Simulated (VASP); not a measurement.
# Diamond's C₁₁ and C₁₂ from biaxial (001) strain, and the critical thickness of a mismatched layer

## Problem

A diamond layer grown on a (001) substrate of slightly different lattice constant is stretched or compressed in its plane and free to relax along its normal. A device designer needs the resulting stress, and the thickness beyond which misfit dislocations lower the energy. The same deformation, imposed on a computed crystal, yields two of its elastic constants.

| quantity | symbol | value | unit | origin |
| --- | --- | --- | --- | --- |
| cubic lattice constant, relaxed with LDA | $a_0$ | 3.5337 | Å | computed [1] |
| misfit to the substrate | $f$ | 0.3 | % | chosen condition |

[1] Computed: VASP 6.6.1, plane waves and PAW, LDA.

The strain series were computed with density-functional theory in the local density approximation (LDA).

1. Derive the normal strain and in-plane stress of a (001) layer, and obtain $C_{11}$ and $C_{12}$ from the biaxial series.
2. Predict the bulk modulus and test it against a separate series under hydrostatic strain.
3. Find the stress in the mismatched layer and its critical thickness.

## A layer free along its normal

In cube axes Hooke's law has three constants. Biaxial (001) strain involves no shear of these axes, so $C_{44}$ drops out. With $\varepsilon_\parallel$ along both in-plane axes and $\varepsilon_\perp$ along the normal,

$$\sigma_\parallel=(C_{11}+C_{12})\varepsilon_\parallel+C_{12}\varepsilon_\perp,\qquad \sigma_\perp=2C_{12}\varepsilon_\parallel+C_{11}\varepsilon_\perp .$$

The free surface requires $\sigma_\perp=0$, hence

$$D_{001}=-\frac{\varepsilon_\perp}{\varepsilon_\parallel}=\frac{2C_{12}}{C_{11}},\qquad M_{001}=\frac{\sigma_\parallel}{\varepsilon_\parallel}=C_{11}+C_{12}-\frac{2C_{12}^2}{C_{11}} .$$

Putting $C_{12}=D_{001}C_{11}/2$ into the second equation gives

$$C_{11}=\frac{M_{001}}{1+D_{001}/2-D_{001}^2/2}.$$

## Slopes from strains of both signs

Series under biaxial strain in the (001) plane: imposed strain ε, free strain ε′ (along the normal) and mean in-plane stress σ (tension positive), both from their values at ε = 0 (computed: VASP 6.6.1, plane waves and PAW, LDA, atoms relaxed at each strain):

| ε (%) | ε′ (%) | σ (GPa) | ε² | ε·ε′ | ε·σ |
| --- | --- | --- | --- | --- | --- |
| −2.0 | 0.553 | −26.098 | 4.00 | −1.106 | 52.196 |
| −1.5 | 0.412 | −19.218 | 2.25 | −0.618 | 28.827 |
| −1.0 | 0.274 | −12.579 | 1.00 | −0.274 | 12.579 |
| 1.0 | −0.270 | 11.697 | 1.00 | −0.270 | 11.697 |
| 1.5 | −0.404 | 17.229 | 2.25 | −0.606 | 25.843 |
| 2.0 | −0.536 | 22.556 | 4.00 | −1.072 | 45.112 |
| sum |  |  | 14.50 | −3.946 | 176.255 |

Here $\varepsilon=\varepsilon_\parallel$, $\varepsilon'=\varepsilon_\perp$ and $\sigma=\sigma_\parallel$. Minimising $\sum(\sigma-M\varepsilon)^2$ gives $M=\sum\varepsilon\sigma/\sum\varepsilon^2$, and likewise for $D$. Third-order elasticity adds a term in $\varepsilon^2$ to the stress. It enters the slope through $\sum\varepsilon^3$, which vanishes for rows in pairs $\pm\varepsilon$.

The next term is small: the stress difference between the ±2 % rows is twice that between the ±1 % rows to about 0.2 %.

$$D_{001}=-\frac{-3.946}{14.50}=0.2721$$

Since the strains are in per cent, the stress slope takes a factor of 100:

$$M_{001}=100\times\frac{176.255}{14.50}=1216\ \text{GPa}$$

The two constants follow:

$$C_{11}=\frac{1216}{1+0.2721/2-0.2721^2/2}=1106\ \text{GPa}$$

$$C_{12}=\frac{0.2721\times1106}{2}=150.5\ \text{GPa}$$

To see what an error in $D_{001}$ does, differentiate $\ln C_{11}$ at fixed $M_{001}$:

$$\frac{\partial\ln C_{11}}{\partial\ln D}=\frac{D(D-1/2)}{1+D/2-D^2/2}=\frac{0.2721\times(0.2721-0.5)}{1+0.2721/2-0.2721^2/2}=-0.056$$

One per cent in $D_{001}$ therefore moves $C_{11}$ by only −0.056 %, but $C_{12}$ by about 0.94 %. The normal stress was relaxed to about 0.01 GPa, which divided by $C_{11}$ is a strain of roughly 0.001 %. Spread over the six rows, this leaves a doubt in $C_{12}$ of the order of 0.1 %.

## Bulk modulus

Under equal strain $e$ on all axes, each normal stress is $(C_{11}+2C_{12})e$, while the volume changes by $3e$. Thus

$$3B=C_{11}+2C_{12}=1106+2\times150.5=1407\ \text{GPa},\qquad B=\frac{1407}{3}=469.0\ \text{GPa}.$$

The independent runs change the volume and record the pressure:

Volume series: pressure either side of rest (computed: VASP 6.6.1, plane waves and PAW, LDA, atoms relaxed at each volume):

| V/V₀ | P (GPa) |
| --- | --- |
| 0.985 | 7.305 |
| 1.015 | −6.747 |

$$B=-\frac{\Delta P}{\Delta\ln V}=-\frac{-6.747-7.305}{\ln(1.015/0.985)}=468.4\ \text{GPa}$$

The two agree. Both come from the same functional, so this confirms the tensor algebra and the relaxations, not the LDA.

## Stress and Poisson's ratio

With $\varepsilon_\parallel$ equal in size to the misfit $f$, the layer carries a stress of magnitude

$$\sigma=M_{001}f=1216\times\frac{0.3000}{100}=3.65\ \text{GPa}.$$

The dislocation balance needs Poisson's ratio. For a pull along [001] with free sides, $C_{12}\varepsilon_{\rm pull}+(C_{11}+C_{12})\varepsilon_{\rm side}=0$, so

$$\nu=\frac{C_{12}}{C_{11}+C_{12}}=\frac{150.5}{1106+150.5}=0.120 .$$

## When a misfit dislocation pays

The Matthews–Blakeslee argument treats layer and substrate as one isotropic medium with shear modulus $G$. Then $f=(1-\nu)\sigma/E$ and $E=2G(1+\nu)$, so $\sigma=2G(1+\nu)f/(1-\nu)$.

A dislocation threading the layer lays down a misfit dislocation at the interface as it glides. Per unit advance, the misfit stress does work $\sigma h\,b\cos\lambda$, where $\lambda$ is the angle between the Burgers vector and the in-plane direction normal to the misfit line.

The cost is the energy of the new line. Its screw part $b\cos\alpha$ and edge part $b\sin\alpha$ have stresses falling as $1/r$. Integrating from a core radius $r_0$ to the surface distance $h$,

$$E_{\rm line}=\frac{G}{4\pi}\left[b^2\cos^2\alpha+\frac{b^2\sin^2\alpha}{1-\nu}\right]\int_{r_0}^{h}\frac{dr}{r}
=\frac{Gb^2(1-\nu\cos^2\alpha)}{4\pi(1-\nu)}\left[\ln\frac hb+1\right].$$

The last form adopts the core convention $r_0=b/\mathrm e$. Equating work and cost cancels $G$:

$$h_c=\frac{b(1-\nu\cos^2\alpha)}{8\pi f(1+\nu)\cos\lambda}\left[\ln\frac{h_c}{b}+1\right].$$

For 60° dislocations $\alpha=\lambda=60^\circ$, and the Burgers vector $\tfrac a2\langle110\rangle$ has length

$$b=\frac{a_0}{\sqrt2}=\frac{3.5337}{\sqrt2}=2.499\ \text{Å}.$$

The prefactor of the bracket becomes

$$A=\frac{b(1-\nu/4)}{4\pi f(1+\nu)}=\frac{2.499\times(1-0.120/4)}{4\pi\times(0.3000/100)\times(1+0.120)}=57.41\ \text{Å}.$$

The equation is solved by starting from $h=5A$ and repeatedly replacing $h$ by $A[\ln(h/b)+1]$:

Iteration h → A[ln(h/b) + 1], from h = 5A (arithmetic):

| step | h (Å) |
| --- | --- |
| 0 | 287.0 |
| 1 | 329.7 |
| 2 | 337.7 |
| 3 | 339.1 |
| 5 | 339.4 |

The iteration settles because its slope at the solution, $A/h$, is well below one. The result is

$$h_c=33.9\ \text{nm}.$$

The core convention matters most here. Adding a constant $c$ to the bracket gives $dh/dc=A/(1-A/h)$, so one unit moves $h_c$ by about 7 nm. The value marks where dislocations begin to pay if they glide freely. Diamond resists dislocation glide strongly, and layers grown cold can stay coherent well beyond this thickness. No measured thickness tests the estimate here.

## What the comparison says about diamond

| quantity | estimate | reference | unit | estimate less reference |
| --- | --- | --- | --- | --- |
| bulk modulus, against −ΔP/Δ ln V of the two volumes | 469.0 | 468.4 (a) | GPa | +0.60 (+0.1 %) |
| C₁₁, against measurement | 1106 | 1075 (b) | GPa | +31 (+2.9 %) |
| C₁₂, against measurement | 150.5 | 125.3 (c) | GPa | +25.2 (+20 %) |
| lattice constant of the unstrained cell, against measurement (context: the zero of strain) | 3.5337 | 3.5664 (d) | Å | −0.033 (−0.9 %) |

(a) Full calculation: VASP 6.6.1, plane waves and PAW, LDA, atoms relaxed at each volume.

(b) Measured: "Elastic and mechanical softening in boron-doped diamond" (2017, PubMed Central 5324052); GHz-ultrasonic interferometry; natural type Ia single crystal; literature value for natural type Ia diamond; stated uncertainty 0.037 %.

(c) Measured: "Elastic and mechanical softening in boron-doped diamond" (2017, PubMed Central 5324052); GHz-ultrasonic interferometry; natural type Ia single crystal; literature value for natural type Ia diamond; stated uncertainty 0.80 %.

(d) Measured: "Superconductivity in diamond" (2004, arXiv:cond-mat/0404156); X-ray diffraction; undoped diamond, literature reference value; Literature comparison value quoted in a figure caption; measurement temperature and sample not stated.

The large relative miss in $C_{12}$ is mostly a matter of its small size: the excesses, 31 GPa in $C_{11}$ and 25.2 GPa in $C_{12}$, are similar. Their difference $C_{11}-C_{12}$, which governs a volume-conserving stretch along a cube axis, is therefore too high by only about 6 GPa, or 0.6 %. In its own cell the LDA thus reproduces this resistance to bending the tetrahedral bonds well; the error lies almost entirely in the resistance to volume change.

The excess in bulk modulus is one third of $31+2\times25.2$, about 27 GPa. The computed cell is 0.9 % too short, nearly 3 % too small in volume, and compression stiffens it. Further runs of the volume series, at larger expansion, give the size of this effect: at the volume of the measured cell the computed modulus is lower by about 45 GPa, which is more than the excess.

The small cell therefore more than accounts for the excess, and at the measured volume the LDA bulk modulus is too low. The 2.9 % miss in $C_{11}$ thus probably owes something to cancellation. Vibrations also soften the real crystal by a per cent or a few, partly through the expansion already counted in the cell difference.

For the layer, the computed constants are good to a few per cent in stress. The error in $C_{12}$ shifts $\nu$ by only about 0.02 and $h_c$ by about 2 %, far less than the doubt about the dislocation core.

Measured cost of this study's runs, whether or not they are used above (VASP, C, 2 atoms, cutoff 600 eV), on shared hosts:

| run | level | k-mesh | hardware | runs | wall time |
| --- | --- | --- | --- | --- | --- |
| cell relaxation | LDA | 14×14×14 | 8 MPI ranks of Intel Xeon 6975P-C (Granite Rapids) | 2 | 1.6 to 2.4 s each |
| relaxation of atoms | LDA | 14×14×14 | 2 MPI ranks of Intel Xeon 6975P-C (Granite Rapids) | 16 | 2.8 to 6.4 s each |
| SCF and bands | r2SCAN | 11×11×11 | 2 MPI ranks of Intel Xeon 6975P-C (Granite Rapids) | 8 | 12 to 14 s each |
| cell relaxation | LDA | 14×14×14 | 16 MPI ranks of Intel Xeon 6975P-C (Granite Rapids) | 2 | 1.6 to 2.6 s each |
| relaxation of atoms | LDA | 14×14×14 | 4 MPI ranks of Intel Xeon 6975P-C (Granite Rapids) | 8 | 1.8 to 2.8 s each |
| DFPT phonons and dielectric response | LDA | 11×11×11 | 4 MPI ranks of Intel Xeon 6975P-C (Granite Rapids) | 9 | 11 to 18 s each |
| SCF and bands | r2SCAN | 11×11×11 | 4 MPI ranks of Intel Xeon 6975P-C (Granite Rapids) | 8 | 4.6 to 7 s each |
| SCF and bands | HSE06 | 7×7×7 | 4 MPI ranks of Intel Xeon 6975P-C (Granite Rapids) | 9 | 37 to 58 s each |
| SCF | LDA | 7×7×7 | 4 MPI ranks of Intel Xeon 6975P-C (Granite Rapids) | 5 | 1 to 1.2 s each |
